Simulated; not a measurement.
# Al2O3 (R-3c): Tl_Al, q = +1, part 2 of 2

Aim: the structure, spin and electronic states of Tl_Al in Al2O3 (R-3c) with charge +1. The model is a cell of 80 host atoms with 1 Al taken out and 1 Tl put in.

Plane-wave PAW DFT, PBEsol; relaxation and single points of a defect supercell at fixed charge in a uniform background.

So far: Set-up; Relaxation, PBEsol.

## 3. Single point on the relaxed structure

Level of this step: plane-wave PAW DFT, PBEsol; single point of a charged defect supercell on the structure relaxed with PBEsol; PAW set soft_1.

Defect states can disperse in a cell of this size, so the energy is taken again at a 2×2×2 shifted mesh, on the relaxed structure. This run also reports how far each state near the gap is spread, and the spin density at the nuclei.

The sampling is now a 2×2×2 shifted mesh.

Input file qp1_M3.point/input.yaml:

```yaml
crystal:
  checkpoint: "../qp1_M3.relax.run"
  host: checkpoint
total_charge: 1
basis:
  ecutwfc: 420
  xc_grid: 2
hamiltonian:
  xc: pbesol
  pseudopotentials: { kind: paw, paw: { folder: soft_1 }, xc_functional: pbe }
kpoints:
  mp_grid: { grid: [2, 2, 2], shift: [0.5, 0.5, 0.5] }
magnetization:
  spin_polarized: true
  initial_magnetization: 3
  spin_locking: { lock_magnetization: hard }
scf:
  occupations: { method: fermi_dirac, width: 0.01 }
  max_iter: 100
output:
  forces: true
  eigenvalues: true
  charged_corrections:
    epsilon: [3.29, 3.29, 3.26]
    static_epsilon: [9.66, 9.66, 11.75]
    defect_position: [0.426023, 0.426023, 0.426023]
  eigenstates: { localisation: true }
  populations: true
  efg: {}
  band_densities: [{ bands: [v1, v1] }, { bands: [c1, c1] }]
  write_density: true
  write_potential: true
  volumetric_format: npy
  elf: true
checkpoint:
  read: "../qp1_M3.relax.run"
  write: "../qp1_M3.point.run"
  compress: false
  write_wavefunctions: false
  write_every: 100000
```

Run with:

```
dft run input.yaml --threads 4 --pin off --max-ram 7536MiB --backend cpu --events-out ev --progress --plain --runs-dir out
```

Numbers of over 12 decimals in the logs are rounded to 6 here.

The log of the run:

```text
[...]
crystal.checkpoint: the structure is that of <dir>, a `relax` run, at its step 7: its result, under pbesol at a charge of 1 e; 80 atoms read, 0 with a starting moment; crystal.structure_sha256 for this input is
Tl: output.efg is read without spin–orbit coupling, which moves field gradients at and beside such atoms by some per cent and up to a factor of two; PAW files take it under magnetization.noncollinear and magnetization.spin_orbit
[...]
Crystal: 80 atoms, lattice volume = 684.717 Å³
Basis set: ecut = 420 eV, 13355 PW (Γ), exchange–correlation on 144×144×144 points (8 copies of the dense FFT grid, shifted against one another)
Bands: 278, of which v1, the nominal top of the filled ones, is band 197 counted from 1 (196 counted from 0)
Symmetry: 1 space group operations
[...]
k-points: 4 of 8 (time reversal used)
[...]
Stability of the state it starts from, as read at its close in the collinear treatment: not read negative (Ritz values of 1 − χ₀K, real part plus size of imaginary part, from 0.99 to 1.1, by its mixing steps under no symmetry); [...]
Starting moments: Σ|m| = 3 μB on 80 of 80 sites; this step starts from the density that it was given
[...]
iter 1 solved again at ethr=2.43e-5 eV; its pass at ethr=3.10e-3 eV (dr2=9.53e-2 eV) is discarded
[...]
SCF iter  10: F=-54600.478162 eV  HF=-54600.478162 eV  |F-HF|=8.29e-10  |Δ(HF+E_count)|=  5.17e-10  Δρ=4.75e-7 (↑3.85e-7 ↓4.75e-7)  dr2=3.51e-9  dr2_m=2.56e-10  M=3.000 μB ∫|m|=3.151 μB  ethr=1.24e-11  ⟨swp⟩=6.6  Hψ=9649  notcnv=0
SCF 1 converged in 10 iterations: F = -54600.478162 eV  dr2 = 3.51e-9
[...]
SCF converged after 10 iterations
[...]
Magnetization: 3.0000 μB (198.0000 up, 195.0000 down)
Absolute magnetization: 3.1501 μB (∫|ρ↑−ρ↓|, with the PAW one-centre terms)
[...]
Per-site moments (μB) at R_I (Å): [(-0.00133048, 0.769971), (0.230879, 0.893387), (-1.958717584215062e-5, 0.766686), [... 77 left out ...]
Free energy (F): -54600.478162 eV
[...]
Internal energy: -54600.478162 eV  (E = F + TS)
E sigma→0 (E₀):  -54600.478162 eV
Entropy (-TS):   -0.000000 eV (-0.000 meV/atom)
Fermi energy:    9.741380 (↑ 12.885267, ↓ 7.965246) eV
[...]
--- Forces (eV/Å), atoms counted from 1 ---
  atom   1  Al    -0.00140428     0.00094614    -0.06582432
  atom   2  Tl    -0.00107774     0.00067312     0.11951175
  [... 15 atoms left out ...]
  atom  18  O      0.04507742    -0.02812515    -0.03848022
  [... 1 atom left out ...]
  atom  20  O      0.05241434     0.02451605     0.00665339
  [... 4 atoms left out ...]
  atom  25  O     -0.04630438    -0.02568246    -0.03876121
  atom  26  O     -0.00336299    -0.05675859     0.00945040
  [... 20 atoms left out ...]
  atom  47  O      0.00184408     0.05279789    -0.03864771
  [... 1 atom left out ...]
  atom  49  O     -0.04643707     0.03156272     0.00865622
  [... 3 atoms left out ...]
  atom  53  Al     0.02390607     0.03916749     0.14292649
  [... 9 atoms left out ...]
  atom  63  Al    -0.04687335     0.00041867     0.14129144
  [... 17 atoms left out ...]
  max |Σ_I F_I| component: 4.98e-6 eV/Å
--- PAW observables at the nuclei: V_zz in 10²¹ V/m², potentials from the cell's mean, atoms counted from 1 ---
  atom   1  Al V_zz =    +0.878621   η = 0.0010   by run symmetry: allowed
            electrostatic potential = -1232.055446 V   contact ρ = 10081.581175 e/Å³   contact ρ_s (e/Å³): all electrons -0.067085, valence -0.067914
  atom   2  Tl V_zz =   +11.686036   η = 0.0025   by run symmetry: allowed
[...]
atom  18  O  V_zz =    -3.372725   η = 0.6051   by run symmetry: allowed
[...]
atom  20  O  V_zz =    +5.658908   η = 0.7294   by run symmetry: allowed
[...]
atom  25  O  V_zz =    -3.377371   η = 0.6075   by run symmetry: allowed
[...]
atom  26  O  V_zz =    +5.662853   η = 0.7289   by run symmetry: allowed
[...]
atom  47  O  V_zz =    -3.376081   η = 0.6060   by run symmetry: allowed
[...]
atom  49  O  V_zz =    +5.654967   η = 0.7300   by run symmetry: allowed
[...]
atom  53  Al V_zz =    -0.831474   η = 0.3099   by run symmetry: allowed
[...]
atom  63  Al V_zz =    -0.831916   η = 0.3088   by run symmetry: allowed
[...]
F Makov-Payne    = n/a  (the rows are of the electrons' constant alone; dft place-levels tells what screens the charge)
[...]
--- Band table (eV; the first three rows and the last of 8) ---
[...]
[... further k-points left out ...]
--- Löwdin populations: 80 sites ---
  site symbol       q [e]    m [muB]
     0     Al      1.7447    -0.0069
     1     Tl     12.2341     0.4798
  [... 15 atoms left out ...]
    17      O      6.6860     0.2102
  [... 1 atom left out ...]
    19      O      6.6463     0.3467
  [... 4 atoms left out ...]
    24      O      6.6858     0.2106
    25      O      6.6463     0.3468
  [... 20 atoms left out ...]
    46      O      6.6859     0.2104
  [... 1 atom left out ...]
    48      O      6.6464     0.3465
  [... 3 atoms left out ...]
    52     Al      1.7357    -0.0076
  [... 9 atoms left out ...]
    62     Al      1.7357    -0.0076
  [... 17 atoms left out ...]
  spilling = 0.007570 (of n_electrons = 393.000000)
--- Band densities, each state counted as filled ---
  window                                       electrons  max residual (eV)  cut levels
  bands: [v1, v1]                    1.000000 + 1.000000             1.4e-4           0
  bands: [c1, c1]                    1.000000 + 1.000000             1.2e-4           0
```

Wall time 2.9 min (4 threads of Arm Neoverse V1, shared host); peak memory 4.1 GiB; 11 min of CPU time.

Reading the cycles: dr2 is the Hartree energy of the density residual (eV), the measure of convergence; HF is the Harris–Foulkes estimate of the energy, which meets the free energy F at convergence.

Under PBEsol at a 2×2×2 shifted mesh the largest force component on this structure is 0.14 eV/Å, so it isn't at rest in these settings.

States next to the filling edge at the first k-point, on the run's own zero (eigenstates.tsv). The participation number counts the atoms that a state is spread over, of 80; bands count from 0.

| spin | band | energy (eV) | occupation | participation | largest share on | share |
| --- | --- | --- | --- | --- | --- | --- |
| down | 189 | 7.581 | 1.00 | 30.2 | O67 | 0.07 |
| down | 190 | 7.593 | 1.00 | 34.7 | O35 | 0.06 |
| down | 191 | 7.684 | 1.00 | 32.6 | O18 | 0.07 |
| down | 192 | 7.686 | 1.00 | 40.2 | O19 | 0.04 |
| down | 193 | 7.785 | 1.00 | 25.4 | O47 | 0.08 |
| down | 194 | 7.794 | 1.00 | 36.1 | O25 | 0.06 |
| down | 195 | 8.266 | 0.00 | 13.9 | O49 | 0.11 |
| down | 196 | 8.315 | 0.00 | 15.2 | O26 | 0.10 |
| down | 197 | 11.962 | 0.00 | 6.0 | Tl2 | 0.34 |
| down | 198 | 14.447 | 0.00 | 76.7 | Tl2 | 0.03 |
| down | 199 | 15.608 | 0.00 | 58.2 | Tl2 | 0.06 |
| up | 192 | 7.579 | 1.00 | 35.0 | O35 | 0.07 |
| up | 193 | 7.630 | 1.00 | 37.1 | O59 | 0.05 |
| up | 194 | 7.687 | 1.00 | 39.8 | O40 | 0.05 |
| up | 195 | 7.778 | 1.00 | 37.1 | O79 | 0.05 |
| up | 196 | 7.804 | 1.00 | 27.0 | O76 | 0.07 |
| up | 197 | 11.262 | 1.00 | 5.5 | Tl2 | 0.37 |
| up | 198 | 14.398 | 0.00 | 77.4 | Tl2 | 0.02 |
| up | 199 | 15.501 | 0.00 | 42.3 | Tl2 | 0.09 |
| up | 200 | 16.249 | 0.00 | 19.8 | Tl2 | 0.15 |
| up | 201 | 16.260 | 0.00 | 20.6 | Tl2 | 0.15 |
| up | 202 | 16.291 | 0.00 | 34.1 | Tl2 | 0.12 |

Under PBEsol at the first k-point of a 2×2×2 shifted mesh, the highest filled state is spin up, spread over 5 of 80 atoms, and the lowest empty one, 3.00 eV below it, is spin down, spread over 14 of 80 atoms.

Valence electrons by atom (Löwdin), nearest atoms first, with the excess over far atoms of the same element, which can also hold differences between inequivalent host sites (the log counts sites from 0):

| atom | distance from the centre (Å) | electrons | excess |
| --- | --- | --- | --- |
| Tl2 | 0.30 | 12.234 | - |
| O18 | 2.14 | 6.686 | -0.080 |
| O47 | 2.14 | 6.686 | -0.080 |
| O25 | 2.14 | 6.686 | -0.080 |
| O49 | 2.26 | 6.646 | -0.120 |
| O20 | 2.26 | 6.646 | -0.120 |
| O26 | 2.26 | 6.646 | -0.120 |
| Al1 | 2.65 | 1.745 | 0.010 |

The largest moments in the atoms' spheres: O26 0.30, O20 0.30, O49 0.30, Tl2 0.23, O25 0.18, O47 0.18 μB.

Isotropic hyperfine couplings from the contact spin densities (Fermi contact term with core polarisation, no dipolar part), the largest:

| atom | isotope | distance from the centre (Å) | contact spin density (e/Å³) | A (MHz) |
| --- | --- | --- | --- | --- |
| Tl2 | 205Tl | 0.30 | 276 | 35723.9 |
| O20 | 17O | 2.26 | 1.05 | -31.5 |
| O49 | 17O | 2.26 | 1.05 | -31.5 |
| O26 | 17O | 2.26 | 1.05 | -31.5 |
| O25 | 17O | 2.14 | 0.423 | -12.7 |
| O18 | 17O | 2.14 | 0.423 | -12.7 |
| O47 | 17O | 2.14 | 0.423 | -12.7 |
| O79 | 17O | 4.25 | 0.198 | -5.9 |
| O76 | 17O | 4.25 | 0.198 | -5.9 |
| O80 | 17O | 4.25 | 0.198 | -5.9 |

Spin density in the ac plane at fractional y = 0.426, through the centre, with atoms of Tl and O and Al within 0.45 Å of it.

Ten even steps from '_' (0.00 e/Å³) to '@' (0.19 e/Å³), each cell a mean:
```
__________________________________________________________
__________________________________________________________
__________________________________________________________
__________________________________________________________
__________..______________________________________________
________..--::____________________________________________
__________::==..__________________________________________
____________..++%%--______________________________________
______________--@@**..____________________________________
________________..::..__..________________________________
__________________....::::::..____________________________
__________________..::--------..__________________________
__________________..::..____----..________________________
____________________....____::--::..______________________
______________________....::====--..______________________
________________________..::====--::______________________
____________________________....::..______________________
__________________________..::..__________________________
____________________________++++..________________________
____________________________::--..________________________
____________________________::==..________________________
______________________________....________________________
__________________________________________________________
__________________________________________________________
```
Columns run along a (10.3 Å), rows up along c (10.3 Å). Atoms in or near the plane, at fractional coordinates: Tl at (0.44, 0.44), O at (0.03, 0.22), O at (0.28, 0.13), Al at (0.42, 0.93), O at (0.02, 0.72), O at (0.23, 0.67), Al at (0.93, 0.43), O at (0.53, 0.20), O at (0.77, 0.13), Al at (0.92, 0.93), O at (0.52, 0.72), O at (0.78, 0.62).

ELF in the ac plane at fractional y = 0.426, through the centre, with atoms of Tl and O and Al within 0.45 Å of it. It is the smooth field of the valence electrons, not physical close to the nuclei.

Values, 13 rows by 16 columns, each cell a mean:
```
0.28 0.18 0.15 0.54 0.46 0.18 0.04 0.06 0.26 0.15 0.15 0.53 0.44 0.17 0.04 0.06
0.11 0.16 0.09 0.35 0.69 0.40 0.11 0.06 0.12 0.18 0.11 0.43 0.74 0.42 0.10 0.07
0.41 0.08 0.22 0.42 0.30 0.17 0.31 0.63 0.38 0.08 0.06 0.16 0.29 0.21 0.30 0.65
0.77 0.41 0.38 0.81 0.79 0.35 0.39 0.78 0.76 0.44 0.15 0.64 0.73 0.36 0.36 0.77
0.77 0.73 0.24 0.59 0.76 0.57 0.14 0.45 0.78 0.74 0.23 0.57 0.77 0.76 0.31 0.41
0.14 0.23 0.12 0.09 0.21 0.26 0.27 0.21 0.19 0.27 0.13 0.13 0.50 0.78 0.60 0.09
0.16 0.07 0.20 0.37 0.17 0.30 0.15 0.24 0.31 0.08 0.19 0.37 0.21 0.20 0.20 0.09
0.20 0.20 0.16 0.65 0.59 0.23 0.22 0.06 0.30 0.22 0.16 0.63 0.68 0.33 0.06 0.03
0.16 0.09 0.07 0.24 0.56 0.26 0.16 0.26 0.35 0.27 0.08 0.24 0.58 0.36 0.19 0.34
0.69 0.23 0.10 0.41 0.41 0.16 0.40 0.63 0.47 0.17 0.12 0.43 0.41 0.16 0.39 0.76
0.79 0.69 0.20 0.68 0.81 0.65 0.28 0.73 0.77 0.64 0.20 0.70 0.80 0.66 0.25 0.67
0.47 0.58 0.21 0.31 0.72 0.79 0.46 0.20 0.61 0.69 0.25 0.32 0.72 0.80 0.48 0.13
0.07 0.06 0.10 0.15 0.20 0.50 0.48 0.11 0.07 0.10 0.10 0.12 0.21 0.52 0.47 0.11
```
Columns run along a (10.3 Å), rows up along c (10.3 Å). Atoms in or near the plane, at fractional coordinates: Tl at (0.44, 0.44), O at (0.03, 0.22), O at (0.28, 0.13), Al at (0.42, 0.93), O at (0.02, 0.72), O at (0.23, 0.67), Al at (0.93, 0.43), O at (0.53, 0.20), O at (0.77, 0.13), Al at (0.92, 0.93), O at (0.52, 0.72), O at (0.78, 0.62).

Valence density in the ac plane at fractional y = 0.426, through the centre, with atoms of Tl and O and Al within 0.45 Å of it. It is the smooth field of the valence electrons, not physical close to the nuclei.

Ten steps, logarithmic in the rise over the least value, from '0' (0.0 e/Å³) to '9' (6.0 e/Å³), each cell a mean:
```
22111344321001221112343321012
22211345432000222212455431001
22221235543210122212355542100
22111223443322222111234443332
32112333333344431111223333344
64223565422356653111333223467
87523688742357886312456532368
88642578863235887522478853246
56542357764213566532368975223
23332123454321234331246776311
00111111345653211111123555320
10012222247887421012222233321
21112343347999752112443321011
22212455435899974212455431001
22222345433578875312355532100
22111234432346764311234433332
42111122322234443211223333344
65211233322345543112333222467
87522356642357875312466532368
88642368874236897522478863246
56642247986423677532368975223
23332125776421245432246775311
00111112455421012221123455320
10001222233321100012222233321
```
Columns run along a (10.3 Å), rows up along c (10.3 Å). Atoms in or near the plane, at fractional coordinates: Tl at (0.44, 0.44), O at (0.03, 0.22), O at (0.28, 0.13), Al at (0.42, 0.93), O at (0.02, 0.72), O at (0.23, 0.67), Al at (0.93, 0.43), O at (0.53, 0.20), O at (0.77, 0.13), Al at (0.92, 0.93), O at (0.52, 0.72), O at (0.78, 0.62).

From the caveats of place-levels on the PBEsol run of this state at a 2×2×2 shifted mesh, each cut to its opening words:

- charge +1 (3 μB): it parts from the run at its places by a charge that spreads by about 2.3 Å along one vector (1.4 Å or more is wide), by its potential at epsilon [3.29, 3.29, [...]
- charge +1 (3 μB): its alignment with the host at atomic sites is doubtful: the mean over the far sites moves by -0.0712 eV from their farther parts to their nearer, more than [...]
- charge +1 (3 μB): its displacements don't fall off away from the defect: farther atoms stand 0.022 Å off the host's places
- charge +1 (3 μB): its moments are held at its close (magnetization.spin_locking), by a field of 1.620 eV a Bohr magneton, and its energy and levels are of the state that this [...]

## 4. Summary of results

| Property | Result |
| --- | --- |
| charge | +1 |
| total moment | 3.00 μB, locked in the input |
| energy over the lowest state of this charge, uncorrected | 3.82 eV |
| energy gained in the first finished relaxation of this state as set up | 8.19 eV, from the randomly displaced start |
| largest displacement from the ideal sites | 0.43 Å |
| neighbours of Tl2 | O 2.17, O 2.17, O 2.17, O 2.35, O 2.35, O 2.35 Å |
| correction by place-levels, image charge and alignment (PBEsol) | 0.49 eV |
| move of Tl2 off its site | 0.30 Å |
| highest filled state at the first k-point | spin up, spread over 5 of 80 atoms |
| lowest empty state at the first k-point | 3.00 eV below it, spin down, spread over 14 of 80 atoms |
| largest moment in an atom's sphere | 0.30 μB on O26; 2 others come within a tenth of that |
| largest contact hyperfine coupling | 35724 MHz (205Tl, Tl2) |

At charge +1 the cell relaxes by 8.19 eV from its start (a figure that depends in part on that start) in its first finished relaxation; after the last one (PBEsol) atoms stand up to 0.43 Å from the ideal sites; at the first k-point the highest filled state is spread over 5 of 80 atoms and the lowest empty one lies 3.00 eV below it. place-levels (PBEsol) holds charge +1 at 1 μB (lowest) and 3 μB (3.79 eV over the lowest), and puts (+1/0) at 0.09 eV above the valence top, with a gap of 6.04 eV. Another run of this charge, with another spin or start, lies 3.82 eV lower under PBEsol at a 2×2×2 shifted mesh, so this is not the ground state. The energy fell by 8.193 eV from the randomly displaced start; against the sites as typed, O20 ends farthest off, by 0.43 Å, once the mean shift is taken out. Keep in mind: PBEsol makes the gap too small and tends to spread out bound carriers; spin–orbit coupling, which can matter with heavy atoms, is left out; force components of up to 0.14 eV/Å remain in a run at the final settings.

[Logs are printed without paths, hosts, clocks, repeated set-up lines and the standing remarks that a program may print on its own settings, such as how far it seeks lower states.]

[Hosts, paths, dates, database ids (printed as entryN), source tags and the programs' standing remarks are cut or masked in the printed files.]

[A defect's name tells the site on which it was built; relaxed atoms can leave that site.]

[For some hosts the program warned that the k-mesh of the response run may be too coarse for force constants and the static dielectric constant; such warnings are not shown here.]
